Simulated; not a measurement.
# Magnetic state of GdInNi4 from several starts

Does GdInNi4 prefer parallel or opposed moments?

Calculated with an electronic-structure code; PBEsol with U = 6 eV on Gd f; plane-wave spin-polarised DFT, collinear, default PAW files, self-consistent single point.

### Step 1. The structure

Symmetry: F-43m, No. 216, cubic system. Conventional cell: a = 7.010 Å, b = 7.010 Å, c = 7.010 Å, α = 90.00°, β = 90.00°, γ = 90.00°. Nearest to Gd lie 12 Ni at 2.91 Å and 4 In at 3.04 Å. Nearest to In lie 12 Ni at 2.90 Å and 4 Gd at 3.04 Å. Nearest to Ni lie 6 Ni at 2.46 to 2.50 Å and 3 In at 2.90 Å and 3 Gd at 2.91 Å. Farther neighbours are not listed.

### Step 2. Start 1: ferro +++++

A self-consistent run from these starting moments shows which magnetic state they lead to.

All moments start parallel, the simplest order.

input.yaml

```yaml
crystal:
  lattice:
    - [0.0, 3.5050194403, 3.5050194403]
    - [3.5050194403, 0.0, 3.5050194403]
    - [3.5050194403, 3.5050194403, 0.0]
  atoms:
    - { symbol: Gd, position: [0.0, 0.0, 0.0], spin: 7.0 }
    - { symbol: In, position: [0.25, 0.25, 0.25] }
    - { symbol: Ni, position: [0.12835487, 0.62388171, 0.62388171], spin: 1.0 }
    - { symbol: Ni, position: [0.62388171, 0.62388171, 0.62388171], spin: 1.0 }
    - { symbol: Ni, position: [0.62388171, 0.62388171, 0.12835487], spin: 1.0 }
    - { symbol: Ni, position: [0.62388171, 0.12835487, 0.62388171], spin: 1.0 }
magnetization:
  spin_polarized: true
kpoints:
  mp_grid: { grid: [10, 10, 10] }
hamiltonian:
  xc: pbesol
  hubbard:
    sites: [{ species: Gd, l: f, u_eff: 6.0 }]
    projectors: ortho-atomic
scf:
  occupations: { method: fermi_dirac, width: 0.15 }
checkpoint:
  write: ground.run
  compress: false
  write_wavefunctions: false
  write_every: 100000
```

Started as:

```sh
dft run input.yaml --threads 4 --pin off --max-ram 8192MiB --backend cpu --events-out ev --progress --plain --runs-dir out
```

Numbers of over 12 decimals in the logs are rounded to 6 here.

Log:

```text
band count auto-derived: 70 (N_el = 103.0; filled up to band 52; 69 by the electrons, moments and atoms)
Engine: dft, x86_64-unknown-linux-gnu
Pseudopotentials: kind: paw
Pseudopotential: Gd, paw, valence charge 18, recommended cutoff 420 eV (normal), Gd.paw
Pseudopotential: In, paw, valence charge 13, recommended cutoff 420 eV (normal), In.paw
Pseudopotential: Ni, paw, valence charge 18, recommended cutoff 420 eV (normal), Ni.paw
Functional definition: PBEsol
  exchange = pbesol_x
  correlation = pbesol_c
Crystal: 6 atoms, lattice volume = 86.119 Å³
Basis set: ecut = 420 eV, 1687 PW (Γ)
Bands: 70, of which v1, the nominal top of the filled ones, is band 52 counted from 1 (51 counted from 0)
Symmetry: 24 space group operations
Space group: F-43m (ITA 216), of the structure as read, at distance tolerance 4.4e-5 Å
Magnetic group: BNS 216.74 (UNI 1576), of the structure as read, at distance tolerance 4.4e-5 Å
k-points: 47 of 1000 (time reversal used)
Non-local potential: Gd, projectors of the file, l = 0: 3, l = 1: 2, l = 2: 2, l = 3: 3
Non-local potential: In, projectors of the file, l = 0: 2, l = 1: 2, l = 2: 2, l = 3: 2
Non-local potential: Ni, projectors of the file, l = 0: 3, l = 1: 2, l = 2: 3, l = 3: 1
PAW form: soft (Blöchl's): semilocal exchange-correlation on the pseudo side does not see the compensation charge
PAW frozen core: Gd, regenerated for the run's functional, and the local potential with it (the file was generated under x = pbe(κ = 0.804, μ = 0.219515), c = pbe(β = 0.066725))
PAW frozen core: In, regenerated for the run's functional, and the local potential with it (the file was generated under x = pbe(κ = 0.804, μ = 0.219515), c = pbe(β = 0.066725))
PAW frozen core: Ni, regenerated for the run's functional, and the local potential with it (the file was generated under x = pbe(κ = 0.804, μ = 0.219515), c = pbe(β = 0.066725))
PAW one-centre angular grid: Gd, 590 points (default); XC on 64 Gauss nodes
PAW one-centre angular grid: In, 590 points (default); XC on 64 Gauss nodes
PAW one-centre angular grid: Ni, 590 points (default); XC on 64 Gauss nodes
Initial density: superposition of atomic densities (chi_scale 0.1, normalization cell, long waves kept (reshape's long-wave potential 0.00 eV rms))
Starting moments: Σ|m| = 4 μB on 4 of 6 sites
Initial wavefunctions: pseudopotential atomic-orbital guess
Functional: x = pbesol(κ = 0.804, μ = 0.123457), c = pbesol(β = 0.046)
iter 1 solved again at ethr=3.08e-3 eV; its pass at ethr=3.10e-3 eV (dr2=3.17e0 eV) is discarded
SCF iter   1: F=—  HF=-37975.848715 eV  |F-HF|=—  |Δ(HF+E_count)|=         —  Δρ=7.01e-2 (↑7.01e-2 ↓4.45e-2)  dr2=3.69e0  dr2_m=1.96e0  M=8.631 μB ∫|m|=8.805 μB  β_m=0.30  ethr=3.08e-3  ⟨swp⟩=1.3  Hψ=28754  notcnv=0
preconditioner: auto → Kerker (q_TF=auto, 2.811 Å⁻¹)  [metal: Δε(μ)=0.012 eV  Ē_g=11.209 eV  σ=0.150 eV  W_gap=0.02  n_scr=26 (ndim 8)  ℏωp=33.2 eV  f_vac=0.000  D(μ)=5.21/eV (n_scr^D=58)]
spin=Collinear: Kerker preconditioning applied to the charge; magnetization (m = ρ↑ − ρ↓) channel mixes plain (no charge-response kernel on spin).
SCF iter   2: F=—  HF=-37975.599868 eV  |F-HF|=—  |Δ(HF+E_count)|=   2.49e-1  Δρ=7.28e-2 (↑3.29e-2 ↓7.28e-2)  dr2=3.50e0  dr2_m=1.99e0  M=8.107 μB ∫|m|=8.333 μB  β_m=0.63  ethr=3.08e-3  ⟨swp⟩=2.4  Hψ=9691  notcnv=0
SCF iter   3: F=—  HF=-37975.655155 eV  |F-HF|=—  |Δ(HF+E_count)|=   5.53e-2  Δρ=4.08e-2 (↑4.08e-2 ↓2.32e-2)  dr2=8.99e-1  dr2_m=6.57e-1  M=7.970 μB ∫|m|=8.155 μB  β_m=0.81  ethr=3.08e-3  ⟨swp⟩=3.5  Hψ=12184  notcnv=0
SCF iter   4: F=—  HF=-37975.660703 eV  |F-HF|=—  |Δ(HF+E_count)|=   5.55e-3  Δρ=2.29e-2 (↑7.37e-3 ↓2.29e-2)  dr2=4.81e-1  dr2_m=1.33e-1  M=7.457 μB ∫|m|=7.569 μB  β_m=0.75  ethr=8.72e-4  ⟨swp⟩=2.1  Hψ=11899  notcnv=0
SCF iter   5: F=—  HF=-37975.544658 eV  |F-HF|=—  |Δ(HF+E_count)|=   1.16e-1  Δρ=1.42e-2 (↑1.42e-2 ↓3.38e-3)  dr2=1.85e-1  dr2_m=2.82e-2  M=7.242 μB ∫|m|=7.348 μB  β_m=0.87  ethr=4.67e-4  ⟨swp⟩=2.0  Hψ=11801  notcnv=0
SCF iter   6: F=—  HF=-37975.553588 eV  |F-HF|=—  |Δ(HF+E_count)|=   8.93e-3  Δρ=8.85e-3 (↑8.85e-3 ↓5.13e-3)  dr2=1.31e-1  dr2_m=2.98e-3  M=7.046 μB ∫|m|=7.389 μB  β_m=0.84  ethr=1.80e-4  ⟨swp⟩=2.0  Hψ=9567  notcnv=0
SCF iter   7: F=—  HF=-37975.540369 eV  |F-HF|=—  |Δ(HF+E_count)|=   1.32e-2  Δρ=2.22e-3 (↑1.81e-3 ↓2.22e-3)  dr2=1.11e-2  dr2_m=6.78e-4  M=6.952 μB ∫|m|=7.519 μB  β_m=0.73  ethr=1.27e-4  ⟨swp⟩=2.6  Hψ=9816  notcnv=0
SCF iter   8: F=—  HF=-37975.537527 eV  |F-HF|=—  |Δ(HF+E_count)|=   2.84e-3  Δρ=9.51e-4 (↑8.38e-4 ↓9.51e-4)  dr2=1.44e-3  dr2_m=8.55e-5  M=6.965 μB ∫|m|=7.498 μB  β_m=0.84  ethr=1.08e-5  ⟨swp⟩=2.5  Hψ=10763  notcnv=0
SCF iter   9: F=—  HF=-37975.537423 eV  |F-HF|=—  |Δ(HF+E_count)|=   1.03e-4  Δρ=3.28e-4 (↑1.70e-4 ↓3.28e-4)  dr2=3.91e-5  dr2_m=4.45e-5  M=6.974 μB ∫|m|=7.490 μB  β_m=0.86  ethr=1.40e-6  ⟨swp⟩=2.5  Hψ=10556  notcnv=0
[...]
Initial density: handed on by an earlier stage of this run
Starting moments: Σ|m| = 4 μB on 4 of 6 sites; this step starts from the density that it was given
[...]
SCF iter   1: F=—  HF=-37975.537452 eV  |F-HF|=—  |Δ(HF+E_count)|=         —  Δρ=2.11e-4 (↑2.11e-4 ↓5.95e-5)  dr2=5.50e-5  dr2_m=5.64e-6  M=6.966 μB ∫|m|=7.501 μB  ethr=1.84e-8  ⟨swp⟩=1.8  Hψ=46802  notcnv=0
eigensolver tolerance schedule calibrated: the retry pair's looser diagonalisation under-reported the residual by θ = 0.46 (0.27/decade); ethr = c·dr2/N_el runs at the constant in force after the calibration composes with the one it found (an armed cap, an earlier calibration), c = 1.4e-2
iteration 1: the SCF starts in the orbital order of the open f shells that the search before it chose, by its bands or by converging an SCF in each of two, with that order's moments; no other order was found more than 0.2 meV higher (one found slightly lower counts as degenerate)
preconditioner: auto → Kerker (q_TF=auto, 2.811 Å⁻¹)  [metal: Δε(μ)=0.005 eV  Ē_g=11.573 eV  σ=0.150 eV  W_gap=0.01  n_scr=26 (ndim 8)  ℏωp=33.2 eV  f_vac=0.000  D(μ)=4.54/eV (n_scr^D=50)]
spin=Collinear: Kerker preconditioning applied to the charge; magnetization (m = ρ↑ − ρ↓) channel mixes plain (no charge-response kernel on spin).
SCF iter   2: F=—  HF=-37975.537805 eV  |F-HF|=—  |Δ(HF+E_count)|=         —  Δρ=1.12e-3 (↑1.10e-3 ↓1.12e-3)  dr2=3.52e-3  dr2_m=6.49e-7  M=6.965 μB ∫|m|=7.500 μB  β_m=0.30  ethr=7.39e-9  ⟨swp⟩=3.0  Hψ=13703  notcnv=0
Mixer restart at iter 2: flushing history
SCF iter   3: F=—  HF=-37975.537532 eV  |F-HF|=—  |Δ(HF+E_count)|=   2.73e-4  Δρ=5.75e-4 (↑5.75e-4 ↓4.63e-4)  dr2=4.52e-4  dr2_m=2.69e-6  M=6.964 μB ∫|m|=7.503 μB  β_m=0.25  ethr=7.39e-9  ⟨swp⟩=3.1  Hψ=14410  notcnv=0
SCF iter   4: F=—  HF=-37975.537462 eV  |F-HF|=—  |Δ(HF+E_count)|=   6.98e-5  Δρ=8.84e-5 (↑7.97e-5 ↓8.84e-5)  dr2=5.89e-5  dr2_m=1.38e-6  M=6.965 μB ∫|m|=7.503 μB  β_m=0.48  ethr=7.39e-9  ⟨swp⟩=3.0  Hψ=12400  notcnv=0
SCF iter   5: F=—  HF=-37975.537449 eV  |F-HF|=—  |Δ(HF+E_count)|=   1.31e-5  Δρ=9.94e-5 (↑9.94e-5 ↓3.97e-5)  dr2=8.66e-6  dr2_m=8.75e-7  M=6.964 μB ∫|m|=7.504 μB  β_m=0.67  ethr=7.39e-9  ⟨swp⟩=2.0  Hψ=11135  notcnv=0
SCF iter   6: F=—  HF=-37975.537449 eV  |F-HF|=—  |Δ(HF+E_count)|=   5.27e-8  Δρ=6.69e-5 (↑6.69e-5 ↓2.36e-5)  dr2=4.55e-6  dr2_m=3.98e-7  M=6.963 μB ∫|m|=7.505 μB  β_m=0.69  ethr=1.17e-9  ⟨swp⟩=2.0  Hψ=10585  notcnv=0
SCF iter   7: F=—  HF=-37975.537448 eV  |F-HF|=—  |Δ(HF+E_count)|=   5.38e-7  Δρ=3.03e-5 (↑8.13e-6 ↓3.03e-5)  dr2=7.62e-7  dr2_m=1.05e-7  M=6.963 μB ∫|m|=7.506 μB  β_m=0.85  ethr=6.12e-10  ⟨swp⟩=2.1  Hψ=11109  notcnv=0
SCF iter   8: F=—  HF=-37975.537448 eV  |F-HF|=—  |Δ(HF+E_count)|=   5.14e-8  Δρ=1.57e-5 (↑4.32e-6 ↓1.57e-5)  dr2=1.91e-7  dr2_m=3.09e-8  M=6.963 μB ∫|m|=7.506 μB  β_m=0.92  ethr=1.03e-10  ⟨swp⟩=2.5  Hψ=10539  notcnv=0
SCF iter   9: F=-37975.537448 eV  HF=-37975.537448 eV  |F-HF|=8.55e-8  |Δ(HF+E_count)|=   6.59e-9  Δρ=7.69e-6 (↑7.69e-6 ↓4.05e-6)  dr2=9.82e-8  dr2_m=2.72e-9  M=6.962 μB ∫|m|=7.507 μB  ethr=1.35e-11  ⟨swp⟩=3.1  Hψ=16765  notcnv=0
SCF 1 converged in 9 iterations: F = -37975.537448 eV  dr2 = 9.82e-8
  greatest PAW one-centre occupation: 1.001 electrons in one spin orbital (limit 2), on the Ni atom at site 3 (counted from 0), in its partial waves of l = 1
SCF converged after 19 iterations (10 of them in the search for the orbital order of the open f shells)
Magnetization: 6.9624 μB (54.9812 up, 48.0188 down)
Absolute magnetization: 7.5056 μB (∫|ρ↑−ρ↓|, with the PAW one-centre terms)
Spin contamination: 0.3853 ħ² per cell (⟨S²⟩ above its minimum at these occupations)
Per-site moments (μB) at R_I (Å): [(7.048186, 1.199799), (0.00165036, 1.197849), (-0.063698, 1.013203), (-0.063698, 1.013203), (-0.063698, 1.013203), (-0.063698, 1.013203)]
Free energy (F): -37975.537448 eV
Harris-Foulkes:  -37975.537448 eV  (|F-HF|=8.55e-8)
Internal energy: -37975.184602 eV  (E = F + TS)
E sigma→0 (E₀):  -37975.361025 eV
Entropy (-TS):   -0.352847 eV (-58.808 meV/atom)
Fermi energy:    17.133469 eV
--- Per-component energies (eV) ---
  E_band       = -1086.700220
  E_kinetic    = 1792.252839
  E_local      = -18071.158108  (includes V_loc(G=0)·N_el)
  E_nonlocal   = 3206.408564
  E_hartree    = 7657.473568
  E_xc         = -787.836666
  E_vxc        = -795.940328  (∫ρ·V_xc dr)
  E_hubbard    = 0.144457  (on-site DFT+U / exact-exchange correction)
  E_vhub       = -20.819459  (the Hubbard potential's part of the band-sum identity)
  E_paw        = -16814.860337  (= ΣΔE_a)
  E_vpaw       = -2512.440388  (= ΣTr[D̂ρ^β])
  E_aug_tail   = 0.002002  (compensation charges beyond the density's cutoff)
  E_ewald      = -14959.297150
  E_core_change = 1.686229  (= ΣΔE_core)
  E_smearing   = -0.352847  (= −TS)
  E_closure    = -0.000000  (closes the sum)
  Σ components = -37975.537448   (vs F -37975.537448, Δ=0.00e0)
Occupation matrices written to <dir>
```

Elapsed: 38 s, on 4 threads of Intel Xeon Platinum 8559C (Emerald Rapids), shared host; peak memory 1 GiB.

The column dr2 measures how far the density is from self-consistency, as an energy; F and HF (Harris–Foulkes) agree once it is small.

Site moment by atom:

| atom | site moment (μB) |
| --- | --- |
| Gd1 | 7.05 |
| In2 | 0.00 |
| Ni3 | -0.06 |
| Ni4 | -0.06 |
| Ni5 | -0.06 |
| Ni6 | -0.06 |

The run ends ferromagnetic, with moments up to 7.05 μB; some typed moments fell under 0.15 μB.

### Step 3. Order 2, typed as ferri +++−−

Opposed moments come next; the k mesh has the same density, so that energies compare.

Changes to input.yaml since step 2:

```diff
@@ -10,4 +10,4 @@
     - { symbol: Ni, position: [0.62388171, 0.62388171, 0.62388171], spin: 1.0 }
-    - { symbol: Ni, position: [0.62388171, 0.62388171, 0.12835487], spin: 1.0 }
-    - { symbol: Ni, position: [0.62388171, 0.12835487, 0.62388171], spin: 1.0 }
+    - { symbol: Ni, position: [0.62388171, 0.62388171, 0.12835487], spin: -1.0 }
+    - { symbol: Ni, position: [0.62388171, 0.12835487, 0.62388171], spin: -1.0 }
 magnetization:
```

Log:

```text
[...]
Crystal: 6 atoms, lattice volume = 86.119 Å³
Basis set: ecut = 420 eV, 1687 PW (Γ)
Bands: 70, of which v1, the nominal top of the filled ones, is band 52 counted from 1 (51 counted from 0)
Symmetry: 4 space group operations
[...]
k-points: 171 of 1000 (time reversal used)
[...]
Starting moments: Σ|m| = 4 μB on 4 of 6 sites
[...]
SCF iter   1: F=—  HF=-37975.820210 eV  |F-HF|=—  |Δ(HF+E_count)|=         —  Δρ=6.56e-2 (↑6.19e-2 ↓6.56e-2)  dr2=3.64e0  dr2_m=2.48e0  M=7.004 μB ∫|m|=8.730 μB  β_m=0.30  ethr=3.10e-3  ⟨swp⟩=5.2  Hψ=76979  notcnv=0  defer=180
[...]
SCF iter  12: F=-37975.537448 eV  HF=-37975.537448 eV  |F-HF|=1.28e-9  |Δ(HF+E_count)|=   7.64e-9  Δρ=7.51e-7 (↑5.02e-7 ↓7.51e-7)  dr2=1.09e-9  dr2_m=7.37e-11  M=6.962 μB ∫|m|=7.507 μB  ethr=9.71e-11  ⟨swp⟩=1.9  Hψ=53583  notcnv=0
SCF 1 converged in 12 iterations: F = -37975.537448 eV  dr2 = 1.09e-9
[...]
SCF converged after 22 iterations (10 of them in the search for the orbital order of the open f shells)
Magnetization: 6.9623 μB (54.9812 up, 48.0188 down)
Absolute magnetization: 7.5057 μB (∫|ρ↑−ρ↓|, with the PAW one-centre terms)
[...]
Per-site moments (μB) at R_I (Å): [(7.048187, 1.199799), (0.00165147, 1.197849), (-0.063716, 1.013203), (-0.063716, 1.013203), (-0.063717, 1.013203), (-0.063717, 1.013203)]
Free energy (F): -37975.537448 eV
[...]
Internal energy: -37975.184616 eV  (E = F + TS)
E sigma→0 (E₀):  -37975.361032 eV
Entropy (-TS):   -0.352832 eV (-58.805 meV/atom)
Fermi energy:    17.133406 eV
[...]
Occupation matrices written to <dir>
```

The job ended after 2.1 min (4 threads; peak memory 2 GiB).

Site moment by atom:

| atom | site moment (μB) |
| --- | --- |
| Gd1 | 7.05 |
| In2 | 0.00 |
| Ni3 | -0.06 |
| Ni4 | -0.06 |
| Ni5 | -0.06 |
| Ni6 | -0.06 |

The run ends ferromagnetic, with moments up to 7.05 μB; some typed moments fell under 0.15 μB.

### Step 4. Start 3: antiferro q=(1/2,0,0) +−+−−+−+−+

Wavevectors q are in fractions of the reciprocal vectors of the first cell as typed.

This order needs a doubled cell of 12 atoms.

input.yaml, the sections that differ from step 3:

```yaml
crystal:
  lattice:
    - [0.0, 7.0100388806, 7.0100388806]
    - [3.5050194403, 0.0, 3.5050194403]
    - [3.5050194403, 3.5050194403, 0.0]
  atoms:
    - { symbol: Gd, position: [0.0, 0.0, 0.0], spin: 7.0 }
    - { symbol: Gd, position: [0.5, 0.0, 0.0], spin: -7.0 }
    - { symbol: In, position: [0.125, 0.25, 0.25] }
    - { symbol: In, position: [0.625, 0.25, 0.25] }
    - { symbol: Ni, position: [0.064177435, 0.62388171, 0.62388171], spin: 1.0 }
    - { symbol: Ni, position: [0.564177435, 0.62388171, 0.62388171], spin: -1.0 }
    - { symbol: Ni, position: [0.311940855, 0.62388171, 0.62388171], spin: -1.0 }
    - { symbol: Ni, position: [0.811940855, 0.62388171, 0.62388171], spin: 1.0 }
    - { symbol: Ni, position: [0.311940855, 0.62388171, 0.12835487], spin: -1.0 }
    - { symbol: Ni, position: [0.811940855, 0.62388171, 0.12835487], spin: 1.0 }
    - { symbol: Ni, position: [0.311940855, 0.12835487, 0.62388171], spin: -1.0 }
    - { symbol: Ni, position: [0.811940855, 0.12835487, 0.62388171], spin: 1.0 }
kpoints:
  mp_grid: { grid: [5, 10, 10] }
# magnetization, hamiltonian, scf, checkpoint: as in step 3
```

Log:

```text
[...]
Crystal: 12 atoms, lattice volume = 172.239 Å³
Basis set: ecut = 420 eV, 3381 PW (Γ)
Bands: 139, of which v1, the nominal top of the filled ones, is band 103 counted from 1 (102 counted from 0)
Symmetry: 6 space group operations
[...]
k-points: 58 of 500 (time reversal used)
[...]
Starting moments: Σ|m| = 8 μB on 8 of 12 sites
[...]
Free energy (F): -75951.073812 eV
[...]
Internal energy: -75950.366329 eV  (E = F + TS)
E sigma→0 (E₀):  -75950.720070 eV
Entropy (-TS):   -0.707482 eV (-58.957 meV/atom)
Fermi energy:    17.132035 eV
[...]
Occupation matrices written to <dir>
[key lines of the parts left out:]
SCF converged after 28 iterations (16 of them in the search for the orbital order of the open f shells)
Magnetization: 0.0000 μB (103.0000 up, 103.0000 down)
```

Wall time 4.6 min (4 threads); peak memory 2.8 GiB; 17 min of CPU time.

Site moment by atom:

```
atom  site moment (μB)
 Gd1              7.05
 Gd2             -7.05
 In3              0.00
 In4              0.00
 Ni5             -0.04
 Ni6              0.04
 Ni7              0.02
 Ni8             -0.02
 Ni9              0.02
Ni10             -0.02
Ni11              0.02
Ni12             -0.02
```

The run ends antiferromagnetic, with moments up to 7.05 μB; some typed moments fell under 0.15 μB, 0.0904 meV an atom above the first run in free energy.

(Continued in part 2 of 2.)

[Logs and program files are shortened in this print: banners, set-up blocks, solver, clock and traceback lines can be left out without a mark of their own.]

[Logs are printed without paths, hosts, clocks, repeated set-up lines and the standing remarks that a program may print on its own settings, such as how far it seeks lower states.]

[Hosts, paths, dates, database ids (printed as entryN), source tags and the programs' standing remarks are cut or masked in the printed files.]

[Where a cell is said to come from a database of computed structures, the database is the Materials Project.]
